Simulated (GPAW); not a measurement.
# CdMoO4 (I4_1/a): G0W0 with GPAW, start to end

Aim: the G0W0 gap of CdMoO4 (I4_1/a) on LDA, step by step.

Program: GPAW 26.7.0. Level of theory: LDA and many-body steps on it, plane waves. Results are calculated unless marked as measured.

This is a report of a sequence of runs, with most program output left out.

## (1) Starting point

The structure is tetragonal, space group I4_1/a (No. 88). The conventional cell has a = 5.156 Å, b = 5.156 Å, c = 11.196 Å, α = 90.00°, β = 90.00°, γ = 90.00°. Nearest to Cd lie 8 O at 2.40 to 2.44 Å. Nearest to Mo lie 4 O at 1.75 Å. Nearest to O lie 1 Mo at 1.75 Å and 2 Cd at 2.40 to 2.44 Å. Farther neighbours and most contacts between anions are not listed.

The cell and positions come from the Crystallography Open Database and are kept as given unless a step says otherwise.

## (2) Ground state

This step: GPAW 26.7.0; DFT, LDA, plane waves, PAW.

The ground-state density comes first.

Contents of run.py:

```python
import json
import numpy as np
from gpaw.mpi import world
from ase import Atoms
from gpaw import GPAW, PW, FermiDirac

atoms = Atoms(['Cd', 'Cd', 'Mo', 'Mo', 'O', 'O', 'O', 'O', 'O', 'O', 'O', 'O'],
    cell=[[-2.5780000000, 2.5780000000, 5.5980000000],
      [2.5780000000, -2.5780000000, 5.5980000000],
      [2.5780000000, 2.5780000000, -5.5980000000]],
    scaled_positions=[[0.7500000000, 0.2500000000, 0.5000000000],
      [0.0000000000, 0.0000000000, 0.0000000000],
      [0.2500000000, 0.7500000000, 0.5000000000],
      [0.5000000000, 0.5000000000, 0.0000000000],
      [0.0081000000, 0.9071000000, 0.5810000000],
      [0.6571000000, 0.5761000000, 0.3990000000],
      [0.3261000000, 0.4271000000, 0.4190000000],
      [0.1771000000, 0.2581000000, 0.6010000000],
      [0.7419000000, 0.3429000000, 0.9190000000],
      [0.0929000000, 0.6739000000, 0.1010000000],
      [0.4239000000, 0.8229000000, 0.0810000000],
      [0.5729000000, 0.9919000000, 0.8990000000]],
    pbc=(True, True, True))
calc = GPAW(mode=PW(600),
    xc='LDA',
    kpts={'size': (6, 6, 6), 'gamma': True},
    occupations=FermiDirac(0.001),
    nbands=-12,
    convergence={'density': 1e-6, 'bands': -3},
    maxiter=100,
    txt='gs.txt')
atoms.calc = calc
res = {'energy': atoms.get_potential_energy()}
kpts = calc.get_ibz_k_points()
res['kpts'] = kpts
res['eigenvalues'] = [calc.get_eigenvalues(kpt=k) for k in range(len(kpts))]
res['n_electrons'] = calc.get_number_of_electrons()
calc.write('gs.gpw')

if world.rank == 0:
    with open('result.json', 'w') as f:
        json.dump(res, f, default=lambda x: x.tolist())
```

Command:

```bash
mpirun -n 8 gpaw python run.py
```

Elapsed: 100 s, on 8 MPI ranks of Arm Neoverse V1, shared host; peak memory 2.1 GiB; 13 min of CPU time.

This step gave:

- total energy: -96.8683 eV
- gap: 2.355 eV
- k of the valence top: 0.5, 0.3333, 0.5
- k of the conduction bottom: 0.1667, 0.1667, -0.1667
- least direct gap: 2.402 eV

The gap is indirect, with the least direct gap 0.05 eV higher.

## (3) Bands along the symmetry lines

Levels along a band path, at the cheap level, show where the edges lie and whether the meshes to come will hold them.

Contents of run.py:

```python
import json
import numpy as np
from gpaw.mpi import world
from gpaw import GPAW

path = [[0.000000, 0.000000, 0.000000],
    [0.000000, 0.000000, 0.062500],
    [0.000000, 0.000000, 0.125000],
    [0.000000, 0.000000, 0.187500],
    [0.000000, 0.000000, 0.250000],
    [0.000000, 0.000000, 0.312500],
    [0.000000, 0.000000, 0.375000],
    [0.000000, 0.000000, 0.437500],
    [0.000000, 0.000000, 0.500000],
    [0.031250, 0.031250, 0.468750],
    [0.062500, 0.062500, 0.437500],
    [0.093750, 0.093750, 0.406250],
    [0.125000, 0.125000, 0.375000],
    [0.156250, 0.156250, 0.343750],
    [0.187500, 0.187500, 0.312500],
    [0.218750, 0.218750, 0.281250],
    [0.250000, 0.250000, 0.250000],
    [0.218750, 0.281250, 0.218750],
    [0.187500, 0.312500, 0.187500],
    [0.156250, 0.343750, 0.156250],
    [0.125000, 0.375000, 0.125000],
    [0.093750, 0.406250, 0.093750],
    [0.062500, 0.437500, 0.062500],
    [0.031250, 0.468750, 0.031250],
    [0.000000, 0.500000, 0.000000],
    [0.000000, 0.437500, 0.000000],
    [0.000000, 0.375000, 0.000000],
    [0.000000, 0.312500, 0.000000],
    [0.000000, 0.250000, 0.000000],
    [0.000000, 0.187500, 0.000000],
    [0.000000, 0.125000, 0.000000],
    [0.000000, 0.062500, 0.000000],
    [0.000000, 0.000000, 0.000000],
    [0.062500, 0.062500, -0.062500],
    [0.125000, 0.125000, -0.125000],
    [0.187500, 0.187500, -0.187500],
    [0.250000, 0.250000, -0.250000],
    [0.312500, 0.312500, -0.312500],
    [0.375000, 0.375000, -0.375000],
    [0.437500, 0.437500, -0.437500],
    [0.500000, 0.500000, -0.500000],
    [0.475378, 0.524622, -0.475378],
    [0.450755, 0.549245, -0.450755],
    [0.426133, 0.573867, -0.426133],
    [0.401510, 0.598490, -0.401510],
    [0.376888, 0.623112, -0.376888],
    [0.352265, 0.647735, -0.352265],
    [0.327643, 0.672357, -0.327643],
    [0.303020, 0.696980, -0.303020],
    [-0.303020, 0.303020, 0.303020],
    [-0.265143, 0.265143, 0.265143],
    [-0.227265, 0.227265, 0.227265],
    [-0.189388, 0.189388, 0.189388],
    [-0.151510, 0.151510, 0.151510],
    [-0.113633, 0.113633, 0.113633],
    [-0.075755, 0.075755, 0.075755],
    [-0.037878, 0.037878, 0.037878],
    [0.000000, 0.000000, 0.000000],
    [0.000000, 0.000000, 0.500000],
    [-0.013255, 0.013255, 0.500000],
    [-0.026510, 0.026510, 0.500000],
    [-0.039765, 0.039765, 0.500000],
    [-0.053020, 0.053020, 0.500000],
    [-0.066275, 0.066275, 0.500000],
    [-0.079530, 0.079530, 0.500000],
    [-0.092785, 0.092785, 0.500000],
    [-0.106040, 0.106040, 0.500000],
    [0.500000, 0.500000, -0.106040],
    [0.500000, 0.500000, -0.155285],
    [0.500000, 0.500000, -0.204530],
    [0.500000, 0.500000, -0.253775],
    [0.500000, 0.500000, -0.303020],
    [0.500000, 0.500000, -0.352265],
    [0.500000, 0.500000, -0.401510],
    [0.500000, 0.500000, -0.450755],
    [0.500000, 0.500000, -0.500000]]
calc = GPAW('gs.gpw').fixed_density(kpts=path,
    symmetry='off',
    nbands=60,
    convergence={'bands': 56},
    txt='bands.txt')
res = {}
kpts = calc.get_ibz_k_points()
res['kpts'] = kpts
res['eigenvalues'] = [calc.get_eigenvalues(kpt=k) for k in range(len(kpts))]
res['n_electrons'] = calc.get_number_of_electrons()

if world.rank == 0:
    with open('result.json', 'w') as f:
        json.dump(res, f, default=lambda x: x.tolist())
```

Command:

```bash
mpirun -n 8 gpaw python run.py
```

Wall time 2.8 min (8 MPI ranks); peak memory 3.1 GiB; 21 min of CPU time.

This step gave:

| Property | Result |
| --- | --- |
| gap | 2.341 eV |
| k of the valence top | 0.4015, 0.5985, -0.4015 |
| k of the conduction bottom | 0.125, 0.125, -0.125 |
| least direct gap | 2.402 eV |

The gap is 2.341 eV, −0.014 eV from the run before at this level.

Electronic bands along the path, in eV, zero at the top of the highest filled band:

| point | band 47 | band 48 | band 49 | band 50 | band 51 | band 52 | band 53 | band 54 |
| --- | --- | --- | --- | --- | --- | --- | --- | --- |
| Γ | -0.51 | -0.27 | -0.05 | -0.05 | 2.35 | 3.92 | 3.94 | 4.35 |
| halfway | -0.56 | -0.45 | -0.40 | -0.09 | 3.19 | 4.03 | 4.10 | 4.25 |
| X | -0.54 | -0.54 | -0.48 | -0.48 | 4.08 | 4.08 | 4.33 | 4.33 |
| halfway | -0.56 | -0.56 | -0.50 | -0.50 | 4.08 | 4.08 | 4.32 | 4.32 |
| P | -0.59 | -0.59 | -0.51 | -0.51 | 4.09 | 4.09 | 4.31 | 4.31 |
| halfway | -0.69 | -0.49 | -0.42 | -0.24 | 3.72 | 3.96 | 4.13 | 4.26 |
| N | -0.62 | -0.51 | -0.35 | -0.21 | 3.54 | 3.69 | 3.98 | 4.05 |
| halfway | -0.62 | -0.28 | -0.19 | -0.12 | 2.83 | 3.75 | 4.05 | 4.33 |
| Γ | -0.51 | -0.27 | -0.05 | -0.05 | 2.35 | 3.92 | 3.94 | 4.35 |
| halfway | -0.46 | -0.11 | -0.11 | -0.08 | 2.36 | 3.48 | 4.05 | 4.35 |
| M | -0.24 | -0.24 | -0.12 | -0.12 | 2.71 | 2.71 | 4.26 | 4.26 |
| halfway | -0.31 | -0.31 | -0.18 | 0.00 | 2.92 | 2.98 | 4.19 | 4.24 |
| S | -0.53 | -0.48 | -0.27 | -0.12 | 3.38 | 3.51 | 4.03 | 4.12 |
| jump to S0 | -0.53 | -0.48 | -0.27 | -0.12 | 3.38 | 3.51 | 4.03 | 4.12 |
| halfway | -0.44 | -0.34 | -0.31 | -0.14 | 3.00 | 3.79 | 4.03 | 4.30 |
| Γ | -0.51 | -0.27 | -0.05 | -0.05 | 2.35 | 3.92 | 3.94 | 4.35 |
| jump to X | -0.54 | -0.54 | -0.48 | -0.48 | 4.08 | 4.08 | 4.33 | 4.33 |
| halfway | -0.62 | -0.51 | -0.48 | -0.39 | 4.00 | 4.13 | 4.25 | 4.34 |
| R | -0.74 | -0.45 | -0.44 | -0.32 | 3.87 | 4.10 | 4.16 | 4.32 |
| jump to G | -0.74 | -0.45 | -0.44 | -0.32 | 3.87 | 4.10 | 4.16 | 4.32 |
| halfway | -0.47 | -0.28 | -0.14 | -0.10 | 3.09 | 3.27 | 4.15 | 4.26 |
| M | -0.24 | -0.24 | -0.12 | -0.12 | 2.71 | 2.71 | 4.26 | 4.26 |

## (4) Empty states on the mesh, 4×4×4 mesh, 693 bands

The sums over transitions need many empty states on a uniform mesh; this step solves for them.

Contents of run.py:

```python
import json
import numpy as np
from gpaw.mpi import world
from gpaw import GPAW

calc = GPAW('gs.gpw').fixed_density(kpts={'size': (4, 4, 4), 'gamma': True},
    parallel={'domain': 1, 'band': 1},
    txt='nscf.txt')
calc.diagonalize_full_hamiltonian(nbands=693)
calc.write('full.gpw', mode='all')
res = {}
kpts = calc.get_ibz_k_points()
res['kpts'] = kpts
res['eigenvalues'] = [calc.get_eigenvalues(kpt=k) for k in range(len(kpts))]
res['n_electrons'] = calc.get_number_of_electrons()

if world.rank == 0:
    with open('result.json', 'w') as f:
        json.dump(res, f, default=lambda x: x.tolist())
```

Command:

```bash
mpirun -n 8 gpaw python run.py
```

Wall time 6.4 min (8 MPI ranks); peak memory 17 GiB; 46 min of CPU time.

Numbers from this step:

```
gap                                                           : 2.396 eV
k of the valence top                                          : 0.5, 0.25, 0.5
k of the conduction bottom                                    : 0, 0, 0
least direct gap                                              : 2.402 eV
k points computed                                             : 14
lowest point of the top converged band, above the valence top : 144.7311 eV
```

On this mesh the gap is 2.396 eV. The earlier step found 2.355 eV, so this mesh misses an edge.

## (5) Screening and self-energy, 4×4×4 mesh, 112 bands, screening to 48 eV

Now the one-shot GW correction: screening in the RPA, then the self-energy of the levels asked for.

This step: G0W0 on LDA, plane waves, PAW.

Contents of run.py:

```python
import json
import numpy as np
from gpaw.mpi import world
from gpaw.response.g0w0 import G0W0

gw = G0W0('full.gpw',
    filename='gw',
    kpts=[0, 10],
    bands=(48, 52),
    ecut=48,
    nbands=112,
    integrate_gamma='WS',
    ppa=True)
gw.calculate()
res = {mode: {k: v for k, v in r.items() if k != 'sigma_eskwn'}
       for mode, r in gw.all_results.items()}

if world.rank == 0:
    with open('result.json', 'w') as f:
        json.dump(res, f, default=lambda x: x.tolist())
```

Command:

```bash
mpirun -n 8 gpaw python run.py
```

The job ended after 6.7 min (8 MPI ranks; peak memory 7.5 GiB).

This step gave:

| Property | Result |
| --- | --- |
| G0W0 gap on the points computed | 4.557 eV |
| least direct G0W0 gap on the computed points | 4.583 eV |
| Z at the valence top | 0.7703 |
| Z at the conduction bottom | 0.8198 |
| starting gap on the mesh | 2.396 eV |
| k of the valence top | 0.5, 0.25, 0.5 |
| k of the conduction bottom | 0, 0, 0 |

The gap on the mesh goes from 2.40 eV to 4.56 eV, a correction of +2.16 eV. The start differs from the 2.36 eV found before because the two sample other k points.

Limits: finite bands, cutoff and mesh; d shell near the gap, gap tends to lie low; no spin-orbit coupling. v1 is the top filled band, c1 the lowest empty one. Levels before and after the correction, in eV, zero at the valence-band top of each column:

|  | conduction bottom | valence top |
| --- | --- | --- |
| Kohn-Sham | 2.40 | 0.00 |
| G0W0 | 4.56 | 0.00 |

|  | level | energy (eV) |
| --- | --- | --- |
| Kohn-Sham | Γ v2-v1 | -0.006 |
| Kohn-Sham | Γ c1 | 2.396 |
| Kohn-Sham | Γ c2 | 3.970 |
| Kohn-Sham | (0.5 0.25 0.5) v2 | -0.156 |
| Kohn-Sham | (0.5 0.25 0.5) v1 | 0.000 |
| Kohn-Sham | (0.5 0.25 0.5) c1 | 2.978 |
| Kohn-Sham | (0.5 0.25 0.5) c2 | 3.339 |
| G0W0 | Γ v2-v1 | -0.025 |
| G0W0 | Γ c1 | 4.557 |
| G0W0 | Γ c2 | 6.316 |
| G0W0 | (0.5 0.25 0.5) v2 | -0.199 |
| G0W0 | (0.5 0.25 0.5) v1 | 0.000 |
| G0W0 | (0.5 0.25 0.5) c1 | 5.153 |
| G0W0 | (0.5 0.25 0.5) c2 | 5.483 |

## (6) Where the time went

Times are wall times on 8 MPI ranks of Arm Neoverse V1, shared host, good to a factor of about two.

| step | time | share | memory (GiB) |
| --- | --- | --- | --- |
| ground state | 100 s | 9 % | 2.1 |
| bands along the symmetry lines | 2.8 min | 16 % | 3.1 |
| empty states on the mesh | 6.4 min | 36 % | 17 |
| screening and self-energy | 6.7 min | 38 % | 7.5 |

## (7) Results

| Quantity | Value |
| --- | --- |
| LDA gap | 2.34 eV, indirect |
| G0W0 gap on the mesh | 4.56 eV |
| G0W0 gap over the zone (rigid shift) | 4.50 eV |
| GW settings | 4×4×4 mesh, 112 bands, screening to 48 eV, Godby-Needs plasmon pole |
| known limits | not at the basis limit; d shell near the gap, gap tends to lie low; no spin-orbit coupling |

G0W0 moves the gap on the mesh from 2.40 eV to 4.56 eV (+2.16 eV), with Z of 0.77 and 0.82 at the edges. The mesh misses the band edges by 0.05 eV in all; a rigid shift gives 4.50 eV for the zone. Only 2 of the mesh's irreducible points were corrected, so a valley elsewhere could overtake. Bands and cutoff are finite, so the gap is not at the basis limit. The miss can reach some tenths of an eV and take either sign; the mesh is an error of its own. These stock PAW sets were not made for GW. In the G0W0 run levels were corrected at 2 k points alone, so a gap called «on the mesh» is the least over those, and an edge elsewhere would be missed. A denser mesh or path gives a starting gap of 2.34 eV: the GW mesh misses a band edge, so its gaps are not the fundamental one. A d shell, filled or nearly so, lies near the gap. One-shot GW converges very slowly in bands there, not always from below, and on a semilocal start the gap tends to come out low; starts rich in exact exchange can overshoot instead. The many-body steps are scalar-relativistic: spin-orbit coupling is not in them.

[Paths, hosts, dates, memory and timing lines, banners, echoed tables and standing remarks are left out of the program output.]

[Logs are printed without paths, hosts, clocks, repeated set-up lines and the standing remarks that a program may print on its own settings, such as how far it seeks lower states.]

[Runs of the session that timed out or met a known fault of the program may be left out.]

[Hosts, paths, dates, database ids (printed as entryN), source tags and the programs' standing remarks are cut or masked in the printed files.]
